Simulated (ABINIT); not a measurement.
# Beyond one shot: NaCl (Fm-3m)

Aim: iterate the self-energy on NaCl (Fm-3m) and follow the gap from cycle to cycle.

Main program and level: ABINIT 10.8.3; PBE and many-body steps on it, plane waves.

This is a report of a sequence of runs, with most program output left out.

The database entry behind the starting cell differs from later determinations by our own check (an axis about 0.4 % short against later determinations), so it need not match the best structure at ambient conditions.

## 1. The structure

It takes space group Fm-3m (No. 225, cubic). Conventional cell: a = 5.620 Å, b = 5.620 Å, c = 5.620 Å, α = 90.00°, β = 90.00°, γ = 90.00°. Nearest to Na lie 6 Cl at 2.81 Å. Cl has 6 Na at 2.81 Å nearest. Farther neighbours and most contacts between anions are not listed.

The cell and positions come from the Crystallography Open Database and are kept as given unless a step says otherwise.

## 2. Empty states on the mesh, 4×4×4 mesh, 30 bands

This step: ABINIT 10.8.3; DFT, PBE, plane waves, norm-conserving pseudopotentials.

The sums over transitions need many empty states on a uniform mesh; this step solves for them.

run.abi reads:

```
acell 3*1.0 Angstrom
rprim 
  0.000000000000 2.810000000000 2.810000000000
  2.810000000000 0.000000000000 2.810000000000
  2.810000000000 2.810000000000 0.000000000000
ntypat 2
znucl 11 17
natom 2
typat 1 2
xred 
  0.000000000000 0.000000000000 0.000000000000
  0.500000000000 0.500000000000 0.500000000000
pp_dirpath "pseudos"
pseudos "Na.upf, Cl.upf"
ecut 38
ngkpt 4 4 4
nshiftk 1
shiftk 0 0 0
kptopt 1
chksymbreak 0
iscf -2
irdden 1
istwfk *1
nband 30
nbdbuf 4
tolwfr 1e-09
nstep 60
prtvol 0
indata_prefix "in"
outdata_prefix "out"
tmpdata_prefix "tmp"
```

Started as:

```console
$ OMP_NUM_THREADS=1 mpirun -n 4 abinit run.abi > log
```

Wall time 8.5 s (4 MPI ranks of Arm Neoverse N1, shared host); peak memory 0.28 GiB.

Numbers from this step:

* gap: 5.150 eV
* k of the valence top: 0, 0, 0
* k of the conduction bottom: 0, 0, 0
* least direct gap: 5.150 eV
* k points computed: 8
* lowest point of the top converged band, above the valence top: 27.90 eV

On this mesh the gap is 5.150 eV.

The density comes from a self-consistent run that is not shown.

## 3. Screening, 4×4×4 mesh, 26 bands, screening to 87.1 eV

The RPA dielectric matrix is built and inverted for each q.

This step: RPA screening on PBE, plane waves, norm-conserving pseudopotentials.

run.abi: that of step 2 with these lines changed.

```diff
@@ -20,10 +20,11 @@
 chksymbreak 0
-iscf -2
-irdden 1
 istwfk *1
-nband 30
-nbdbuf 4
-tolwfr 1e-09
-nstep 60
-prtvol 0
+occopt 1
+irdwfk 1
+optdriver 3
+nband 26
+ecuteps 3.2
+inclvkb 2
+awtr 1
+symchi 1
 indata_prefix "in"
```

The job ended after 8 s (4 MPI ranks; peak memory 0.48 GiB).

This step gave:

```
ε∞ with local fields, on this mesh, along the program's q direction : 2.356
the same without local fields                                       : 2.771
plasma frequency                                                    : 22.30 eV
plane waves in the screening matrix                                 : 65
```

Local fields lower ε∞ by 15 %. On a Γ-centred mesh this coarse the value itself is usually too large, while a short band sum pulls it down.

## 4. G0W0

The self-energy is evaluated for the states that the input lists, and the levels follow from it, in one-shot runs by the linearised quasiparticle equation.

This step: G0W0 on PBE, plane waves, norm-conserving pseudopotentials.

run.abi: that of step 3 with these lines changed.

```diff
@@ -23,8 +23,15 @@
 irdwfk 1
-optdriver 3
+optdriver 4
 nband 26
+gwcalctyp 0
+ecutsigx 38
+symsigma 1
+nkptgw 1
+kptgw 
+  0.0000000000 0.0000000000 0.0000000000
+bdgw 
+  6 12
 ecuteps 3.2
-inclvkb 2
-awtr 1
-symchi 1
+irdscr 1
+ppmodel 1
 indata_prefix "in"
```

Elapsed: 3.9 s, on 4 MPI ranks; peak memory 0.59 GiB; 15 s of CPU time.

This step gave:

```
G0W0 gap on the points computed              : 7.922 eV
starting gap on the mesh                     : 5.150 eV
k of the valence top                         : 0, 0, 0
k of the conduction bottom                   : 0, 0, 0
Z at the valence top                         : 0.819
Z at the conduction bottom                   : 0.869
least direct G0W0 gap on the computed points : 7.922 eV
```

The gap on the mesh goes from 5.15 eV to 7.92 eV, a correction of +2.77 eV.

## 5. Self-consistent COHSEX, cycle 1

This step: self-consistent COHSEX on PBE, plane waves, norm-conserving pseudopotentials.

run.abi: that of step 4 with these lines changed.

```diff
@@ -25,13 +25,26 @@
 nband 26
-gwcalctyp 0
+gwcalctyp 27
 ecutsigx 38
-symsigma 1
-nkptgw 1
+symsigma 0
+nkptgw 8
 kptgw 
   0.0000000000 0.0000000000 0.0000000000
+  0.2500000000 0.0000000000 0.0000000000
+  0.5000000000 0.0000000000 0.0000000000
+  0.2500000000 0.2500000000 0.0000000000
+  0.5000000000 0.2500000000 0.0000000000
+  -0.2500000000 0.2500000000 0.0000000000
+  0.5000000000 0.5000000000 0.0000000000
+  -0.2500000000 0.5000000000 0.2500000000
 bdgw 
-  6 12
+  1 25
+  1 25
+  1 25
+  1 25
+  1 25
+  1 25
+  1 25
+  1 25
 ecuteps 3.2
 irdscr 1
-ppmodel 1
 indata_prefix "in"
```

It took 2.2 min on 4 MPI ranks; peak memory 1.8 GiB; 8.9 min of CPU time.

Numbers from this step:

```yaml
quasiparticle_gap_on_the_mesh: 9.033 eV
gap_of_the_density_functional_on_the_mesh: 5.150 eV
k_of_the_valence_top: 0, 0, 0
k_of_the_conduction_bottom: 0, 0, 0
z_at_the_valence_top: 1
z_at_the_conduction_bottom: 1
least_direct_quasiparticle_gap_on_the_computed_points: 9.033 eV
```

Against G0W0 in ABINIT (4×4×4 mesh, 26 bands, screening to 87.1 eV, Godby-Needs plasmon pole), the gap moves by +1.111 eV.

## 6. Screening, 4×4×4 mesh, 26 bands, screening to 87.1 eV

This step: RPA screening on PBE, plane waves, norm-conserving pseudopotentials.

run.abi reads:

```
acell 3*1.0 Angstrom
rprim 
  0.000000000000 2.810000000000 2.810000000000
  2.810000000000 0.000000000000 2.810000000000
  2.810000000000 2.810000000000 0.000000000000
ntypat 2
znucl 11 17
natom 2
typat 1 2
xred 
  0.000000000000 0.000000000000 0.000000000000
  0.500000000000 0.500000000000 0.500000000000
pp_dirpath "pseudos"
pseudos "Na.upf, Cl.upf"
ecut 38
ngkpt 4 4 4
nshiftk 1
shiftk 0 0 0
kptopt 1
chksymbreak 0
istwfk *1
occopt 1
irdwfk 1
optdriver 3
nband 26
ecuteps 3.2
inclvkb 2
awtr 1
symchi 1
gwcalctyp 27
nfreqre 1
nfreqim 0
mbpt_sciss 4.221 eV
nqptdm 1
qptdm 
  0 0 0
indata_prefix "in"
outdata_prefix "out"
tmpdata_prefix "tmp"
```

It took 3.7 s on 4 MPI ranks; peak memory 0.42 GiB.

This step gave:

```yaml
eps_infinity_with_local_fields_on_this_mesh_along_the_program_s_q_direction: 1.986
the_same_without_local_fields: 2.241
plasma_frequency: 22.30 eV
plane_waves_in_the_screening_matrix: 65
```

This screening uses the functional's bands under a rigid shift, the mean opening of the cycle before.

## 7. Screening, 4×4×4 mesh, 26 bands, screening to 87.1 eV

This step: RPA screening on PBE from quasiparticle energies and orbitals, plane waves, norm-conserving pseudopotentials.

run.abi: that of step 6 with these lines changed.

```diff
@@ -32,6 +32,12 @@
 nfreqim 0
-mbpt_sciss 4.221 eV
-nqptdm 1
+irdqps 1
+nqptdm 7
 qptdm 
-  0 0 0
+  0.2500000000 0.0000000000 0.0000000000
+  0.5000000000 0.0000000000 0.0000000000
+  0.2500000000 0.2500000000 0.0000000000
+  0.5000000000 0.2500000000 0.0000000000
+  -0.2500000000 0.2500000000 0.0000000000
+  0.5000000000 0.5000000000 0.0000000000
+  -0.2500000000 0.5000000000 0.2500000000
 indata_prefix "in"
```

mrgscr.stdin reads:

```
2
merged
q0_SCR
out_SCR
1
```

Started as:

```console
$ OMP_NUM_THREADS=1 mpirun -n 4 abinit run.abi > log; mrgscr < mrgscr.stdin
```

Elapsed: 7.3 s, on 4 MPI ranks; peak memory 0.45 GiB; 29 s of CPU time.

Numbers from this step:

```yaml
plasma_frequency: 22.30 eV
plane_waves_in_the_screening_matrix: 65
```

This screening reads the quasiparticle levels of the cycle before.

## 8. Self-consistent COHSEX, cycle 2

The corrected levels of the last cycle go back in.

This step: self-consistent COHSEX on PBE, plane waves, norm-conserving pseudopotentials.

run.abi: that of step 7 with these lines changed.

```diff
@@ -23,14 +23,10 @@
 irdwfk 1
-optdriver 3
+optdriver 4
 nband 26
-ecuteps 3.2
-inclvkb 2
-awtr 1
-symchi 1
 gwcalctyp 27
-nfreqre 1
-nfreqim 0
-irdqps 1
-nqptdm 7
-qptdm 
+ecutsigx 38
+symsigma 0
+nkptgw 8
+kptgw 
+  0.0000000000 0.0000000000 0.0000000000
   0.2500000000 0.0000000000 0.0000000000
@@ -42,2 +38,14 @@
   -0.2500000000 0.5000000000 0.2500000000
+bdgw 
+  1 25
+  1 25
+  1 25
+  1 25
+  1 25
+  1 25
+  1 25
+  1 25
+ecuteps 3.2
+irdscr 1
+irdqps 1
 indata_prefix "in"
```

Started as:

```console
$ OMP_NUM_THREADS=1 mpirun -n 4 abinit run.abi > log
```

Wall time 2.2 min (4 MPI ranks); peak memory 1.8 GiB; 8.9 min of CPU time.

Numbers from this step:

- quasiparticle gap on the mesh: 9.935 eV
- gap of the density functional on the mesh: 5.150 eV
- k of the valence top: 0, 0, 0
- k of the conduction bottom: 0, 0, 0
- least direct quasiparticle gap on the computed points: 9.935 eV

Against the cycle before, the gap moves by +0.902 eV.

## 9. Screening, 4×4×4 mesh, 26 bands, screening to 87.1 eV

This step: RPA screening on PBE, plane waves, norm-conserving pseudopotentials.

run.abi reads:

```
acell 3*1.0 Angstrom
rprim 
  0.000000000000 2.810000000000 2.810000000000
  2.810000000000 0.000000000000 2.810000000000
  2.810000000000 2.810000000000 0.000000000000
ntypat 2
znucl 11 17
natom 2
typat 1 2
xred 
  0.000000000000 0.000000000000 0.000000000000
  0.500000000000 0.500000000000 0.500000000000
pp_dirpath "pseudos"
pseudos "Na.upf, Cl.upf"
ecut 38
ngkpt 4 4 4
nshiftk 1
shiftk 0 0 0
kptopt 1
chksymbreak 0
istwfk *1
occopt 1
irdwfk 1
optdriver 3
nband 26
ecuteps 3.2
inclvkb 2
awtr 1
symchi 1
gwcalctyp 27
nfreqre 1
nfreqim 0
mbpt_sciss 5.115 eV
nqptdm 1
qptdm 
  0 0 0
indata_prefix "in"
outdata_prefix "out"
tmpdata_prefix "tmp"
```

Elapsed: 3.7 s, on 4 MPI ranks; peak memory 0.42 GiB; 15 s of CPU time.

Numbers from this step:

- ε∞ with local fields, on this mesh, along the program's q direction: 1.934
- the same without local fields: 2.168
- plasma frequency: 22.30 eV
- plane waves in the screening matrix: 65

This screening uses the functional's bands under a rigid shift, the mean opening of the cycle before.

## 10. Screening, 4×4×4 mesh, 26 bands, screening to 87.1 eV

This step: RPA screening on PBE from quasiparticle energies and orbitals, plane waves, norm-conserving pseudopotentials.

run.abi: that of step 9 with these lines changed.

```diff
@@ -32,6 +32,12 @@
 nfreqim 0
-mbpt_sciss 5.115 eV
-nqptdm 1
+irdqps 1
+nqptdm 7
 qptdm 
-  0 0 0
+  0.2500000000 0.0000000000 0.0000000000
+  0.5000000000 0.0000000000 0.0000000000
+  0.2500000000 0.2500000000 0.0000000000
+  0.5000000000 0.2500000000 0.0000000000
+  -0.2500000000 0.2500000000 0.0000000000
+  0.5000000000 0.5000000000 0.0000000000
+  -0.2500000000 0.5000000000 0.2500000000
 indata_prefix "in"
```

mrgscr.stdin is that of step 7.

Started as:

```console
$ OMP_NUM_THREADS=1 mpirun -n 4 abinit run.abi > log; mrgscr < mrgscr.stdin
```

It took 7.3 s on 4 MPI ranks; peak memory 0.45 GiB.

This step gave:

```yaml
plasma_frequency: 22.30 eV
plane_waves_in_the_screening_matrix: 65
```

This screening reads the quasiparticle levels of the cycle before.

## 11. Self-consistent COHSEX, cycle 3

This step: self-consistent COHSEX on PBE, plane waves, norm-conserving pseudopotentials.

run.abi: that of step 10 with these lines changed.

```diff
@@ -23,14 +23,10 @@
 irdwfk 1
-optdriver 3
+optdriver 4
 nband 26
-ecuteps 3.2
-inclvkb 2
-awtr 1
-symchi 1
 gwcalctyp 27
-nfreqre 1
-nfreqim 0
-irdqps 1
-nqptdm 7
-qptdm 
+ecutsigx 38
+symsigma 0
+nkptgw 8
+kptgw 
+  0.0000000000 0.0000000000 0.0000000000
   0.2500000000 0.0000000000 0.0000000000
@@ -42,2 +38,14 @@
   -0.2500000000 0.5000000000 0.2500000000
+bdgw 
+  1 25
+  1 25
+  1 25
+  1 25
+  1 25
+  1 25
+  1 25
+  1 25
+ecuteps 3.2
+irdscr 1
+irdqps 1
 indata_prefix "in"
```

Started as:

```console
$ OMP_NUM_THREADS=1 mpirun -n 4 abinit run.abi > log
```

Run time: 2.2 min. Hardware: 4 MPI ranks; peak memory 1.8 GiB.

This step gave:

* quasiparticle gap on the mesh: 10.01 eV
* gap of the density functional on the mesh: 5.150 eV
* k of the valence top: 0, 0, 0
* k of the conduction bottom: 0, 0, 0
* least direct quasiparticle gap on the computed points: 10.01 eV

Against the cycle before, the gap moves by +0.073 eV.

## 12. Screening, 4×4×4 mesh, 26 bands, screening to 87.1 eV

This step: RPA screening on PBE, plane waves, norm-conserving pseudopotentials.

run.abi reads:

```
acell 3*1.0 Angstrom
rprim 
  0.000000000000 2.810000000000 2.810000000000
  2.810000000000 0.000000000000 2.810000000000
  2.810000000000 2.810000000000 0.000000000000
ntypat 2
znucl 11 17
natom 2
typat 1 2
xred 
  0.000000000000 0.000000000000 0.000000000000
  0.500000000000 0.500000000000 0.500000000000
pp_dirpath "pseudos"
pseudos "Na.upf, Cl.upf"
ecut 38
ngkpt 4 4 4
nshiftk 1
shiftk 0 0 0
kptopt 1
chksymbreak 0
istwfk *1
occopt 1
irdwfk 1
optdriver 3
nband 26
ecuteps 3.2
inclvkb 2
awtr 1
symchi 1
gwcalctyp 27
nfreqre 1
nfreqim 0
mbpt_sciss 5.187 eV
nqptdm 1
qptdm 
  0 0 0
indata_prefix "in"
outdata_prefix "out"
tmpdata_prefix "tmp"
```

Run time: 3.7 s. Hardware: 4 MPI ranks; peak memory 0.42 GiB; 14 s of CPU time.

This step gave:

```
ε∞ with local fields, on this mesh, along the program's q direction : 1.930
the same without local fields                                       : 2.163
plasma frequency                                                    : 22.30 eV
plane waves in the screening matrix                                 : 65
```

This screening uses the functional's bands under a rigid shift, the mean opening of the cycle before.

## 13. Screening, 4×4×4 mesh, 26 bands, screening to 87.1 eV

This step: RPA screening on PBE from quasiparticle energies and orbitals, plane waves, norm-conserving pseudopotentials.

run.abi: that of step 12 with these lines changed.

```diff
@@ -32,6 +32,12 @@
 nfreqim 0
-mbpt_sciss 5.187 eV
-nqptdm 1
+irdqps 1
+nqptdm 7
 qptdm 
-  0 0 0
+  0.2500000000 0.0000000000 0.0000000000
+  0.5000000000 0.0000000000 0.0000000000
+  0.2500000000 0.2500000000 0.0000000000
+  0.5000000000 0.2500000000 0.0000000000
+  -0.2500000000 0.2500000000 0.0000000000
+  0.5000000000 0.5000000000 0.0000000000
+  -0.2500000000 0.5000000000 0.2500000000
 indata_prefix "in"
```

mrgscr.stdin is that of step 10.

Started as:

```console
$ OMP_NUM_THREADS=1 mpirun -n 4 abinit run.abi > log; mrgscr < mrgscr.stdin
```

Run time: 7.4 s. Hardware: 4 MPI ranks; peak memory 0.45 GiB.

This step gave:

- plasma frequency: 22.30 eV
- plane waves in the screening matrix: 65

This screening reads the quasiparticle levels of the cycle before.

## 14. Self-consistent COHSEX, cycle 4

This step: self-consistent COHSEX on PBE, plane waves, norm-conserving pseudopotentials.

run.abi: that of step 13 with these lines changed.

```diff
@@ -23,14 +23,10 @@
 irdwfk 1
-optdriver 3
+optdriver 4
 nband 26
-ecuteps 3.2
-inclvkb 2
-awtr 1
-symchi 1
 gwcalctyp 27
-nfreqre 1
-nfreqim 0
-irdqps 1
-nqptdm 7
-qptdm 
+ecutsigx 38
+symsigma 0
+nkptgw 8
+kptgw 
+  0.0000000000 0.0000000000 0.0000000000
   0.2500000000 0.0000000000 0.0000000000
@@ -42,2 +38,14 @@
   -0.2500000000 0.5000000000 0.2500000000
+bdgw 
+  1 25
+  1 25
+  1 25
+  1 25
+  1 25
+  1 25
+  1 25
+  1 25
+ecuteps 3.2
+irdscr 1
+irdqps 1
 indata_prefix "in"
```

Started as:

```console
$ OMP_NUM_THREADS=1 mpirun -n 4 abinit run.abi > log
```

Wall time 2.2 min (4 MPI ranks); peak memory 1.8 GiB; 9 min of CPU time.

Numbers from this step:

* quasiparticle gap on the mesh: 10.05 eV
* gap of the density functional on the mesh: 5.150 eV
* k of the valence top: 0, 0, 0
* k of the conduction bottom: 0, 0, 0
* least direct quasiparticle gap on the computed points: 10.05 eV

Against the cycle before, the gap moves by +0.046 eV.

## 15. Screening, 4×4×4 mesh, 26 bands, screening to 87.1 eV

This step: RPA screening on PBE, plane waves, norm-conserving pseudopotentials.

run.abi reads:

```
acell 3*1.0 Angstrom
rprim 
  0.000000000000 2.810000000000 2.810000000000
  2.810000000000 0.000000000000 2.810000000000
  2.810000000000 2.810000000000 0.000000000000
ntypat 2
znucl 11 17
natom 2
typat 1 2
xred 
  0.000000000000 0.000000000000 0.000000000000
  0.500000000000 0.500000000000 0.500000000000
pp_dirpath "pseudos"
pseudos "Na.upf, Cl.upf"
ecut 38
ngkpt 4 4 4
nshiftk 1
shiftk 0 0 0
kptopt 1
chksymbreak 0
istwfk *1
occopt 1
irdwfk 1
optdriver 3
nband 26
ecuteps 3.2
inclvkb 2
awtr 1
symchi 1
gwcalctyp 27
nfreqre 1
nfreqim 0
mbpt_sciss 5.230 eV
nqptdm 1
qptdm 
  0 0 0
indata_prefix "in"
outdata_prefix "out"
tmpdata_prefix "tmp"
```

Elapsed: 3.7 s, on 4 MPI ranks; peak memory 0.42 GiB.

Numbers from this step:

```
ε∞ with local fields, on this mesh, along the program's q direction : 1.928
the same without local fields                                       : 2.160
plasma frequency                                                    : 22.30 eV
plane waves in the screening matrix                                 : 65
```

This screening uses the functional's bands under a rigid shift, the mean opening of the cycle before.

## 16. Screening, 4×4×4 mesh, 26 bands, screening to 87.1 eV

This step: RPA screening on PBE from quasiparticle energies and orbitals, plane waves, norm-conserving pseudopotentials.

run.abi: that of step 15 with these lines changed.

```diff
@@ -32,6 +32,12 @@
 nfreqim 0
-mbpt_sciss 5.230 eV
-nqptdm 1
+irdqps 1
+nqptdm 7
 qptdm 
-  0 0 0
+  0.2500000000 0.0000000000 0.0000000000
+  0.5000000000 0.0000000000 0.0000000000
+  0.2500000000 0.2500000000 0.0000000000
+  0.5000000000 0.2500000000 0.0000000000
+  -0.2500000000 0.2500000000 0.0000000000
+  0.5000000000 0.5000000000 0.0000000000
+  -0.2500000000 0.5000000000 0.2500000000
 indata_prefix "in"
```

mrgscr.stdin is that of step 13.

Started as:

```console
$ OMP_NUM_THREADS=1 mpirun -n 4 abinit run.abi > log; mrgscr < mrgscr.stdin
```

It took 7.3 s on 4 MPI ranks; peak memory 0.45 GiB.

Numbers from this step:

```
plasma frequency                    : 22.30 eV
plane waves in the screening matrix : 65
```

This screening reads the quasiparticle levels of the cycle before.

## 17. Self-consistent COHSEX, cycle 5

This step: self-consistent COHSEX on PBE, plane waves, norm-conserving pseudopotentials.

run.abi: that of step 16 with these lines changed.

```diff
@@ -23,14 +23,10 @@
 irdwfk 1
-optdriver 3
+optdriver 4
 nband 26
-ecuteps 3.2
-inclvkb 2
-awtr 1
-symchi 1
 gwcalctyp 27
-nfreqre 1
-nfreqim 0
-irdqps 1
-nqptdm 7
-qptdm 
+ecutsigx 38
+symsigma 0
+nkptgw 8
+kptgw 
+  0.0000000000 0.0000000000 0.0000000000
   0.2500000000 0.0000000000 0.0000000000
@@ -42,2 +38,14 @@
   -0.2500000000 0.5000000000 0.2500000000
+bdgw 
+  1 25
+  1 25
+  1 25
+  1 25
+  1 25
+  1 25
+  1 25
+  1 25
+ecuteps 3.2
+irdscr 1
+irdqps 1
 indata_prefix "in"
```

Started as:

```console
$ OMP_NUM_THREADS=1 mpirun -n 4 abinit run.abi > log
```

It took 2.2 min on 4 MPI ranks; peak memory 1.8 GiB.

This step gave:

| Property | Result |
| --- | --- |
| quasiparticle gap on the mesh | 10.05 eV |
| gap of the density functional on the mesh | 5.150 eV |
| k of the valence top | 0, 0, 0 |
| k of the conduction bottom | 0, 0, 0 |
| least direct quasiparticle gap on the computed points | 10.05 eV |

Against the cycle before, the gap moves by −0.003 eV.

## 18. The runs together

Times are wall times on 4 MPI ranks of Arm Neoverse N1, shared host, good to a factor of about two. A run's time includes the screening step that it read.

```csv
run,mesh,bands,screening cutoff (eV),DFT gap (eV),gap on the mesh (eV),direct (eV),ε∞ used,time
G0W0,4×4×4,26,87.1,5.150,7.922,7.922,2.36,12 s
"self-consistent COHSEX, cycle 1",4×4×4,26,87.1,5.150,9.033,9.033,2.36,2.4 min
"self-consistent COHSEX, cycle 2",4×4×4,26,87.1,5.150,9.935,9.935,1.99,2.4 min
"self-consistent COHSEX, cycle 3",4×4×4,26,87.1,5.150,10.008,10.008,1.93,2.4 min
"self-consistent COHSEX, cycle 4",4×4×4,26,87.1,5.150,10.054,10.054,1.93,2.4 min
"self-consistent COHSEX, cycle 5",4×4×4,26,87.1,5.150,10.051,10.051,1.93,2.4 min
```

## 19. Outcome

| Quantity | Value |
| --- | --- |
| G0W0 | 7.922 eV |
| self-consistent COHSEX, cycle 1 | 9.033 eV |
| self-consistent COHSEX, cycle 2 | 9.935 eV |
| self-consistent COHSEX, cycle 3 | 10.008 eV |
| self-consistent COHSEX, cycle 4 | 10.054 eV |
| self-consistent COHSEX, cycle 5 | 10.051 eV |
| known limits | not at the basis limit; coarse k mesh |

**Reading.** Only the bands that the input lists are updated; the others, empty or deep, keep the functional's energies or take a rigid shift. Self-consistent COHSEX ends at 10.05 eV, +2.13 eV from G0W0, after 5 cycles that took 12 min beside the first screening; the last moved the gap by 0.003 eV. Bands and cutoff are finite, so the gap is not at the basis limit. The miss can reach some tenths of an eV and take either sign; the mesh is an error of its own. The 4×4×4 mesh is coarse for this cell, which bears on the long-range parts of exchange and screening. In the updated screening the q = 0 part is built from Kohn-Sham bands under a rigid shift, the other q from the quasiparticle levels.

[Paths, hosts, dates, memory and timing lines, banners, echoed tables and standing remarks are left out of the program output.]

[Logs are printed without paths, hosts, clocks, repeated set-up lines and the standing remarks that a program may print on its own settings, such as how far it seeks lower states.]

[Runs of the session that timed out or met a known fault of the program may be left out.]

[Hosts, paths, dates, database ids (printed as entryN), source tags and the programs' standing remarks are cut or masked in the printed files.]

[G0W0 gaps are taken among the corrected bands and points alone; a level outside them can change the order at an edge.]

[Where the unnamed code stands beside ABINIT at settings called matched, ABINIT's density can come from a denser mesh and the files from another edition; pairs whose starting gaps differed by over 0.03 eV were left out, so agreement reads better than it is.]
